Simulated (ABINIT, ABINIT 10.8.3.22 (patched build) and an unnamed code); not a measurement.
**Excitons of RbCaH3 (Pm-3m): kernels and approximations**

Aim: the absorption spectrum of RbCaH3 (Pm-3m) with electron-hole interaction, and what each part of the kernel does.

Calculated with ABINIT 10.8.3.22 (patched build) and the unnamed code; LDA and many-body steps on it, plane waves.

## Step 1: Set-up

The structure is cubic, space group Pm-3m (No. 221). Conventional cell: a = 4.547 Å, b = 4.547 Å, c = 4.547 Å, α = 90.00°, β = 90.00°, γ = 90.00°. Rb has 12 H at 3.22 Å nearest. Ca has 6 H at 2.27 Å nearest. H has 2 Ca at 2.27 Å and 8 H at 3.22 Å and 4 Rb at 3.22 Å nearest. Farther neighbours are not listed.

The cell and positions come from the Crystallography Open Database and are kept as given unless a step says otherwise.

## Step 2: Empty states on the mesh, 2×2×2 mesh, 61 bands

This step: ABINIT 10.8.3.22 (patched build); DFT, LDA, plane waves, norm-conserving pseudopotentials.

The sums over transitions need many empty states on a uniform mesh; this step solves for them.

Input file run.abi:

```
acell 3*1.0 Angstrom
rprim 
  4.547000000000 0.000000000000 0.000000000000
  0.000000000000 4.547000000000 0.000000000000
  0.000000000000 0.000000000000 4.547000000000
ntypat 3
znucl 37 20 1
natom 5
typat 1 2 3 3 3
xred 
  0.000000000000 0.000000000000 0.000000000000
  0.500000000000 0.500000000000 0.500000000000
  0.000000000000 0.500000000000 0.500000000000
  0.500000000000 0.000000000000 0.500000000000
  0.500000000000 0.500000000000 0.000000000000
pp_dirpath "pseudos"
pseudos "Rb.upf, Ca.upf, H.upf"
ecut 31
ngkpt 2 2 2
nshiftk 1
shiftk 0 0 0
kptopt 1
chksymbreak 0
iscf -2
irdden 1
istwfk *1
nband 61
nbdbuf 4
tolwfr 1e-09
nstep 60
prtvol 0
indata_prefix "in"
outdata_prefix "out"
tmpdata_prefix "tmp"
```

Command:

```sh
$ abinit run.abi > log
```

Numbers of over 12 decimals in the logs are rounded to 6 here.

The program printed:

```text
.Version 10.8.3.22 of ABINIT. v10.8.2 released Aug 2026.

 Symmetries : space group Pm -3 m (#221); Bravais cP (primitive cubic)
[... echo of the input left out ...]
== DATASET  1 ==================================================================
-   mpi_nproc: 1, omp_nthreads: -1 (-1 if OMP is not activated)

--- !DatasetInfo
iteration_state: {dtset: 1, }
dimensions: {natom: 5, nkpt: 4, mband: 61, nsppol: 1, nspinor: 1, nspden: 1, mpw: 5248, }
cutoff_energies: {ecut:  31.0, pawecutdg:  -1.0, }
[...]
0.80697    0.94472    0.95704    0.95704    0.95704    0.98665    0.98665    0.98665
   1.02917    1.02917    1.07407    1.07407    1.07407    1.12621    1.12621    1.12621
   1.14571    1.17599    1.17600    1.21191    1.21223
 prteigrs : prtvol=0 or 1, do not print more k-points.

== END DATASET(S) ==============================================================
================================================================================

 -outvars: echo values of variables after computation  --------
            nband          61
             nkpt           4
          spgroup         221
 [... the other variables as echoed above ...]

 Calculation completed.
```

It took 48 s on 1 MPI rank of Arm Neoverse N1, shared host; peak memory 0.09 GiB.

Numbers from this step:

```
gap                                                           : 2.932 eV
k of the valence top                                          : 0.5, 0.5, 0
k of the conduction bottom                                    : 0.5, 0.5, 0
least direct gap                                              : 2.932 eV
k points computed                                             : 4
lowest point of the top converged band, above the valence top : 30.14 eV
```

On this mesh the gap is 2.932 eV.

The density comes from a self-consistent run that is not shown.

## Step 3: Screening, 2×2×2 mesh, 57 bands, screening to 98 eV

The RPA dielectric matrix is built and inverted for each q.

This step: RPA screening on LDA, plane waves, norm-conserving pseudopotentials.

run.abi: that of step 2 with these lines changed.

```diff
@@ -23,10 +23,11 @@
 chksymbreak 0
-iscf -2
-irdden 1
 istwfk *1
-nband 61
-nbdbuf 4
-tolwfr 1e-09
-nstep 60
-prtvol 0
+occopt 1
+irdwfk 1
+optdriver 3
+nband 57
+ecuteps 3.6
+inclvkb 2
+awtr 1
+symchi 1
 indata_prefix "in"
```

Command:

```sh
$ abinit run.abi > log
```

The program printed:

```text
.Version 10.8.3.22 of ABINIT. v10.8.2 released Aug 2026.

 Symmetries : space group Pm -3 m (#221); Bravais cP (primitive cubic)
[... echo of the input left out ...]
== DATASET  1 ==================================================================
-   mpi_nproc: 1, omp_nthreads: -1 (-1 if OMP is not activated)

--- !DatasetInfo
iteration_state: {dtset: 1, }
dimensions: {natom: 5, nkpt: 4, mband: 57, nsppol: 1, nspinor: 1, nspden: 1, mpw: 5248, }
cutoff_energies: {ecut:  31.0, pawecutdg:  -1.0, }
[...]
--------------------------------------------------------------------------------
[... chi0 elements left out ...]
 For q-point:  0.000010 0.000020 0.000030
  dielectric constant =   3.7974
  dielectric constant without local fields =   4.2869

  Average fulfillment of the sum rule on Im[epsilon] for q-point    1 :     58.26  [%]
[... wings left out ...]
  q-point number  2        q = ( 0.500000, 0.000000, 0.000000) [r.l.u.]
--------------------------------------------------------------------------------
[... chi0 elements left out ...]
  Average fulfillment of the sum rule on Im[epsilon] for q-point    2 :     68.58  [%]

 [... 2 further q-points ...]
```

Run time: 19 s. Hardware: 1 MPI rank; peak memory 0.21 GiB.

Numbers from this step:

```yaml
eps_infinity_with_local_fields_on_this_mesh_along_the_program_s_q_direction: 3.797
the_same_without_local_fields: 4.287
plasma_frequency: 17.96 eV
plane_waves_in_the_screening_matrix: 203
```

Local fields lower ε∞ by 11 %. On a Γ-centred mesh this coarse the value itself is usually too large, while a short band sum pulls it down.

## Step 4: Self-energy, 2×2×2 mesh, 57 bands, screening to 98 eV

The self-energy is evaluated for the states that the input lists, and the levels follow from it, in one-shot runs by the linearised quasiparticle equation.

This step: G0W0 on LDA, plane waves, norm-conserving pseudopotentials.

run.abi: that of step 3 with these lines changed.

```diff
@@ -26,8 +26,17 @@
 irdwfk 1
-optdriver 3
+optdriver 4
 nband 57
+gwcalctyp 0
+ecutsigx 31
+symsigma 1
+nkptgw 2
+kptgw 
+  0.5000000000 0.5000000000 0.0000000000
+  0.0000000000 0.0000000000 0.0000000000
+bdgw 
+  10 14
+  10 14
 ecuteps 3.6
-inclvkb 2
-awtr 1
-symchi 1
+irdscr 1
+ppmodel 1
 indata_prefix "in"
```

Command:

```sh
$ abinit run.abi > log
```

The program printed:

```text
.Version 10.8.3.22 of ABINIT. v10.8.2 released Aug 2026.

 Symmetries : space group Pm -3 m (#221); Bravais cP (primitive cubic)
[... echo of the input left out ...]
== DATASET  1 ==================================================================
-   mpi_nproc: 1, omp_nthreads: -1 (-1 if OMP is not activated)

--- !DatasetInfo
iteration_state: {dtset: 1, }
dimensions: {natom: 5, nkpt: 4, mband: 57, nsppol: 1, nspinor: 1, nspden: 1, mpw: 5248, }
cutoff_energies: {ecut:  31.0, pawecutdg:  -1.0, }
[...]
Band     E0 <VxcDFT>   SigX SigC(E0)      Z dSigC/dE  Sig(E)    E-E0       E
[...]
13   5.719 -13.158  -5.920  -3.887   0.782  -0.279 -10.538   2.620   8.339
       14   5.719 -13.158  -5.920  -3.887   0.782  -0.279 -10.538   2.620   8.339

== END DATASET(S) ==============================================================
================================================================================

 -outvars: echo values of variables after computation  --------
           etotal      0.0000000000E+00
            nband          57
             nkpt           4
          spgroup         221
 [... the other variables as echoed above ...]

 Calculation completed.
```

Run time: 15 s. Hardware: 1 MPI rank; peak memory 0.21 GiB.

Numbers from this step:

```
G0W0 gap on the points computed              : 5.349 eV
starting gap on the mesh                     : 2.932 eV
k of the valence top                         : 0.5, 0.5, 0
k of the conduction bottom                   : 0.5, 0.5, 0
least direct G0W0 gap on the computed points : 5.349 eV
```

The gap on the mesh goes from 2.93 eV to 5.35 eV, a correction of +2.42 eV.

The gap opens by 2.417 eV; the next steps shift the empty bands rigidly by 2.417 eV.

## Step 5: Excitons

Light makes an electron and a hole together. The Bethe-Salpeter equation adds their screened attraction and their exchange, in a window of bands around the gap.

This step: Bethe-Salpeter equation on LDA with a scissors shift, plane waves, norm-conserving pseudopotentials.

run.abi: that of step 4 with these lines changed.

```diff
@@ -26,17 +26,17 @@
 irdwfk 1
-optdriver 4
-nband 57
-gwcalctyp 0
-ecutsigx 31
-symsigma 1
-nkptgw 2
-kptgw 
-  0.5000000000 0.5000000000 0.0000000000
-  0.0000000000 0.0000000000 0.0000000000
-bdgw 
-  10 14
-  10 14
+optdriver 99
+bs_calctype 1
+mbpt_sciss 2.417 eV
+bs_loband 9
+nband 19
+bs_exchange_term 1
+bs_coulomb_term 11
+bs_coupling 0
+bs_algorithm 1
+bs_freq_mesh 0 11 0.1 eV
+zcut 0.15 eV
 ecuteps 3.6
+ecutwfn 15.5
+inclvkb 2
 irdscr 1
-ppmodel 1
 indata_prefix "in"
```

Command:

```sh
$ abinit run.abi > log
```

The program printed:

```text
.Version 10.8.3.22 of ABINIT. v10.8.2 released Aug 2026.

 Symmetries : space group Pm -3 m (#221); Bravais cP (primitive cubic)
[... echo of the input left out ...]
== DATASET  1 ==================================================================
-   mpi_nproc: 1, omp_nthreads: -1 (-1 if OMP is not activated)

--- !DatasetInfo
iteration_state: {dtset: 1, }
dimensions: {natom: 5, nkpt: 4, mband: 19, nsppol: 1, nspinor: 1, nspden: 1, mpw: 1856, }
cutoff_energies: {ecut:  15.5, pawecutdg:  -1.0, }
electrons: {nelect:   2.20000000E+01, charge:   0.00000000E+00, occopt:   1.00000000E+00, tsmear:   1.00000000E-02, }

 Exciton: Calculation of dielectric properties by solving the Bethe-Salpeter equation
 in frequency domain and reciprocal space on a transitions basis set.
 Based on a program developed by L. Reining, V. Olevano, F. Sottile,
 S. Albrecht, and G. Onida. Incorporated in ABINIT by M. Giantomassi.

.Using double precision arithmetic ; gwpc =  8

[... cell and pseudopotentials left out ...]
--------------------------------------------------------------------------------

 ==== K-mesh for the wavefunctions ====
 Number of points in the irreducible wedge :     4
[... list of points left out ...]
 Together with 48 symmetry operations and time-reversal symmetry
 yields     8 points in the full Brillouin Zone.

 ==== Q-mesh for the screening function ====
 Number of points in the irreducible wedge :     4
[... list of points left out ...]
 Together with 48 symmetry operations and time-reversal symmetry
 yields     8 points in the full Brillouin Zone.

 vcoul_init : cutoff-mode = AUXILIARY_FUNCTION
 q-points for optical limit:   1
     1)      0.000010    0.000020    0.000030
 setmesh: FFT mesh size selected  =    24x   24x   24
          total number of points  =        13824

 ==== Fundamental parameters for the solution of the Bethe-Salpeter equation: ====
 Algorithm: Direct diagonalization.
 Dimension of the v, W matrices,  npweps  = 203
 Cutoff for the wavefunctions,    npwwfn  = 1839
 Number of k-points in the IBZ,   nkibz   = 4
 Highest empty band included,     nband   = 19
 === Spin UP ===
 Number of resonant transitions          192
 Lowest occupied state                   9
 Highest occupied state                  11
 Lowest unoccupied state                 12
 Highest unoccupied state                19
 Minimum frequency [eV]           Emin    =   0.00
 Maximum frequency [eV]           Emax    =  11.00
 Frequency step [eV]              dE      =   0.10
 Lorentzian broadening [eV]       eta     =   0.15
 RPA L0 with KS energies and KS wavefunctions
 Scissors operator energy [eV] =          2.42
 Local fields effects (v term) included
 Excitonic effects (W term) included
 Full W_GG' included
 W is read from an external SCR file
 Resonant-only calculation (Hermitian case)

 Calculating epsilon_Macro(q-->0,w), along the following directions:
 q = (  1.367552  0.000000  0.000000) [r.l.u.]
 q = (  0.000000  1.367552  0.000000) [r.l.u.]
 q = (  0.000000  0.000000  1.367552) [r.l.u.]
 q = (  1.367552  0.000000  0.000000) [r.l.u.]
 q = (  0.000000  1.367552  0.000000) [r.l.u.]
 q = (  0.000000  0.000000  1.367552) [r.l.u.]
 Number of electrons calculated from density =   21.9963; Expected =   22.0000
 average of density, n =  0.034672
 r_s =    1.9024
 omega_plasma =   17.9616 [eV]

. Writing resonant excitonic Hamiltonian on file out_BSR; file size=   0.00 [Gb].
 Direct diagonalization of the resonant excitonic Hamiltonian, Matrix size= 192
. Using LAPACK sequential version.
 Excitonic eigenvalues in eV up to n=   32
   4.26101   4.26102   4.26104   4.33282   4.33285   4.33287   5.49017   5.49034
   5.49036   5.66513   5.67378   5.67380   5.74878   5.74882   5.74883   5.80010
   5.80014   5.80015   6.26122   6.26142   6.26142   6.26847   6.27194   6.27213
   6.27213   6.27785   6.27788   6.33663   6.33668   6.34452   6.57325   6.57327

 First excitonic eigenvalue=    4.26 [eV]
 Last  excitonic eigenvalue=   11.59 [eV]

 GW  direct gap       5.35  0.00 [eV]
 EXC direct gap       4.26  0.00 [eV]
 EXC binding energy   1.09  0.00 [eV]

 Excitonic eigenvalues up to the GW energy gap [eV]
  1 (  4.26  0.00)
  2 (  4.26  0.00)
  3 (  4.26  0.00)
  4 (  4.33  0.00)
  5 (  4.33  0.00)
  6 (  4.33  0.00)

 Macroscopic dielectric function:
 omega [eV] <KS_RPA_nlf>  <GW_RPA_nlf>  <BSE>
   0.0000   3.6433   0.0000   2.7038   0.0000   3.2057   0.0000
   0.1000   3.6450   0.0052   2.7042   0.0011   3.2065   0.0024
   0.2000   3.6502   0.0105   2.7053   0.0022   3.2089   0.0048
   0.3000   3.6589   0.0158   2.7071   0.0033   3.2129   0.0073
   0.4000   3.6712   0.0214   2.7097   0.0044   3.2186   0.0098
   0.5000   3.6872   0.0272   2.7130   0.0056   3.2259   0.0123
   0.6000   3.7072   0.0334   2.7171   0.0067   3.2349   0.0149
   0.7000   3.7313   0.0399   2.7220   0.0079   3.2457   0.0176
   0.8000   3.7600   0.0471   2.7277   0.0091   3.2583   0.0204
   0.9000   3.7936   0.0549   2.7341   0.0104   3.2728   0.0233

 Writing KS-RPA macroscopic dielectric function without local fields to file: out_RPA_NLF_MDF
 Writing GW-RPA macroscopic dielectric function without local fields to file: out_GW_NLF_MDF
 Writing EXC Macroscopic dielectric function to file: out_EXC_MDF

== END DATASET(S) ==============================================================
================================================================================

 -outvars: echo values of variables after computation  --------
           etotal      0.0000000000E+00
            nband          19
             nkpt           4
          spgroup         221
 [... the other variables as echoed above ...]

 Calculation completed.
```

It took 12 s on 1 MPI rank; peak memory 0.08 GiB.

This step gave:

```yaml
direct_gap_of_the_transition_levels: 5.349 eV
transitions_in_the_window: 192
first_strong_exciton_over_a_fiftieth_of_the_strongest_listed: 4.333 eV
lowest_state: 4.261 eV
binding_of_the_lowest_state_below_the_direct_gap: 1.088 eV
coulomb_term_of_one_mesh_cell: 1.184 eV
```

The binding is 0.92 times the screened Coulomb term of one mesh cell (1.18 eV), so it is not shown settled.

The lowest state lies at 4.261 eV, 1.088 eV under the direct gap.

Lines within 3 meV are set at the lowest of them, and the highest group, which the list may cut short, is left out. Exciton lines, with heights relative to the strongest:

```tsv
position (eV)	lines merged	oscillator strength, relative
4.261	3	0.0
4.333	3	100
5.490	3	0.0
5.665	1	0.0
5.674	2	0.0
5.749	3	0.0
```

The ε₂ has structure finer than the step of the table below, so its rows give means over 0.25 eV, whole bins alone (the curve runs from 0 to 10.9 eV). Peaks (eV: height): BSE 4.300: 14.4, 6.800: 12.3; no electron-hole interaction 5.300: 9.91, 8.100: 8.20, 8.800: 8.14, 10.000: 2.69; Kohn-Sham, no shift 2.900: 10.5, 5.600: 8.29, 6.400: 8.18, 7.600: 2.70.

Mean over the three Cartesian directions of q; broadening 0.15 eV; transition window only. Limits: finite bands, cutoff and mesh; no spin-orbit coupling; coarse k mesh; exciton not shown settled in the k mesh. Table of ε₂ by photon energy; means over each step:

```tsv
photon energy (eV)	BSE	no electron-hole interaction	Kohn-Sham, no shift
0.25	0.00607	0.00275	0.0132
0.50	0.0123	0.00558	0.0274
0.75	0.0190	0.00851	0.0437
1.00	0.0264	0.0116	0.0640
1.25	0.0348	0.0150	0.0910
1.50	0.0447	0.0187	0.130
1.75	0.0567	0.0229	0.193
2.00	0.0719	0.0278	0.308
2.25	0.0917	0.0335	0.562
2.50	0.119	0.0403	1.36
2.75	0.158	0.0487	5.17
3.00	0.220	0.0594	7.93
3.25	0.325	0.0735	2.43
3.50	0.535	0.0930	0.906
3.75	1.05	0.121	0.579
4.00	3.06	0.164	0.609
4.25	10.6	0.238	1.24
4.50	7.64	0.383	1.85
4.75	2.10	0.734	2.14
5.00	1.02	2.05	1.82
5.25	0.845	7.33	2.00
5.50	1.34	5.99	5.68
5.75	3.19	1.63	6.89
6.00	2.73	0.749	4.30
6.25	3.38	0.562	6.59
6.50	4.81	0.721	6.66
6.75	10.2	1.60	4.19
7.00	5.27	1.81	1.81
7.25	3.47	2.26	1.15
7.50	2.74	1.63	2.06
7.75	2.95	2.76	2.47
8.00	1.38	7.04	1.95
8.25	0.860	5.75	0.815
8.50	0.555	4.62	0.370
8.75	0.560	7.33	0.269
9.00	1.05	5.72	0.327
9.25	1.64	3.38	0.835
9.50	1.35	1.39	0.954
9.75	0.439	1.31	0.315
10.00	0.216	2.37	0.174
10.25	0.158	2.40	0.106
10.50	0.173	1.55	0.0713
10.75	0.391	0.594	0.0552
```

## Step 6: Triplet (no exchange term)

run.abi: that of step 5 with these lines changed.

```diff
@@ -30,4 +30,4 @@
 bs_loband 9
-nband 19
-bs_exchange_term 1
+nband 15
+bs_exchange_term 0
 bs_coulomb_term 11
@@ -35,3 +35,3 @@
 bs_algorithm 1
-bs_freq_mesh 0 11 0.1 eV
+bs_freq_mesh 0 9 0.05 eV
 zcut 0.15 eV
```

Command:

```sh
$ abinit run.abi > log
```

The program printed:

```text
.Version 10.8.3.22 of ABINIT. v10.8.2 released Aug 2026.

 Symmetries : space group Pm -3 m (#221); Bravais cP (primitive cubic)
[... echo of the input left out ...]
== DATASET  1 ==================================================================
-   mpi_nproc: 1, omp_nthreads: -1 (-1 if OMP is not activated)

--- !DatasetInfo
iteration_state: {dtset: 1, }
dimensions: {natom: 5, nkpt: 4, mband: 15, nsppol: 1, nspinor: 1, nspden: 1, mpw: 1856, }
cutoff_energies: {ecut:  15.5, pawecutdg:  -1.0, }
electrons: {nelect:   2.20000000E+01, charge:   0.00000000E+00, occopt:   1.00000000E+00, tsmear:   1.00000000E-02, }

 Exciton: Calculation of dielectric properties by solving the Bethe-Salpeter equation
 in frequency domain and reciprocal space on a transitions basis set.
 Based on a program developed by L. Reining, V. Olevano, F. Sottile,
 S. Albrecht, and G. Onida. Incorporated in ABINIT by M. Giantomassi.

.Using double precision arithmetic ; gwpc =  8

[... cell and pseudopotentials left out ...]
--------------------------------------------------------------------------------

 ==== K-mesh for the wavefunctions ====
 Number of points in the irreducible wedge :     4
[... list of points left out ...]
 Together with 48 symmetry operations and time-reversal symmetry
 yields     8 points in the full Brillouin Zone.

 ==== Q-mesh for the screening function ====
 Number of points in the irreducible wedge :     4
[... list of points left out ...]
 Together with 48 symmetry operations and time-reversal symmetry
 yields     8 points in the full Brillouin Zone.

 vcoul_init : cutoff-mode = AUXILIARY_FUNCTION
 q-points for optical limit:   1
     1)      0.000010    0.000020    0.000030
 setmesh: FFT mesh size selected  =    24x   24x   24
[...]
average of density, n =  0.034672
 r_s =    1.9024
 omega_plasma =   17.9616 [eV]

. Writing resonant excitonic Hamiltonian on file out_BSR; file size=   0.00 [Gb].
 Direct diagonalization of the resonant excitonic Hamiltonian, Matrix size= 96
. Using LAPACK sequential version.
 Excitonic eigenvalues in eV up to n=   32
   4.07943   4.08265   4.08306   4.10880   4.11033   4.11317   5.48201   5.48220
   5.48220   5.61828   5.62107   5.62137   5.63364   5.63510   5.63784   5.66020
   5.69331   5.69332   6.23492   6.23590   6.23606   6.23981   6.24022   6.24102
   6.28092   6.29529   6.29532   6.33674   6.33678   6.34453   6.42688   6.43003

 First excitonic eigenvalue=    4.08 [eV]
 Last  excitonic eigenvalue=   11.38 [eV]

 GW  direct gap       5.35  0.00 [eV]
 EXC direct gap       4.08  0.00 [eV]
 EXC binding energy   1.27  0.00 [eV]

 Excitonic eigenvalues up to the GW energy gap [eV]
  1 (  4.08  0.00)
  2 (  4.08  0.00)
  3 (  4.08  0.00)
  4 (  4.11  0.00)
  5 (  4.11  0.00)
  6 (  4.11  0.00)

 Macroscopic dielectric function:
 omega [eV] <KS_RPA_nlf>  <GW_RPA_nlf>  <BSE>
   0.0000   3.0146   0.0000   2.2396   0.0000   2.6500   0.0000
   0.0500   3.0150   0.0024   2.2396   0.0005   2.6502   0.0011
   0.1000   3.0161   0.0048   2.2399   0.0009   2.6508   0.0023
[...]
0.4000   3.0402   0.0197   2.2446   0.0038   2.6622   0.0093
   0.4500   3.0471   0.0224   2.2459   0.0043   2.6654   0.0105

 Writing KS-RPA macroscopic dielectric function without local fields to file: out_RPA_NLF_MDF
 Writing GW-RPA macroscopic dielectric function without local fields to file: out_GW_NLF_MDF
 Writing EXC Macroscopic dielectric function to file: out_EXC_MDF

== END DATASET(S) ==============================================================
================================================================================

 -outvars: echo values of variables after computation  --------
           etotal      0.0000000000E+00
            nband          15
             nkpt           4
          spgroup         221
 [... the other variables as echoed above ...]

 Calculation completed.
```

Wall time 6.7 s (1 MPI rank); peak memory 0.08 GiB.

The lowest triplet lies at 4.079 eV; without spin-orbit coupling triplets are dark, so no spectrum is read.

[end of part 1 of 3]

[Paths, hosts, dates, memory and timing lines, banners, echoed tables and standing remarks are left out of the program output.]

[Logs are printed without paths, hosts, clocks, repeated set-up lines and the standing remarks that a program may print on its own settings, such as how far it seeks lower states.]

[Runs of the session that timed out or met a known fault of the program may be left out.]

[Hosts, paths, dates, database ids (printed as entryN), source tags and the programs' standing remarks are cut or masked in the printed files.]

[G0W0 gaps are taken among the corrected bands and points alone; a level outside them can change the order at an edge.]

[Where the unnamed code stands beside ABINIT at settings called matched, ABINIT's density can come from a denser mesh and the files from another edition; pairs whose starting gaps differed by over 0.03 eV were left out, so agreement reads better than it is.]
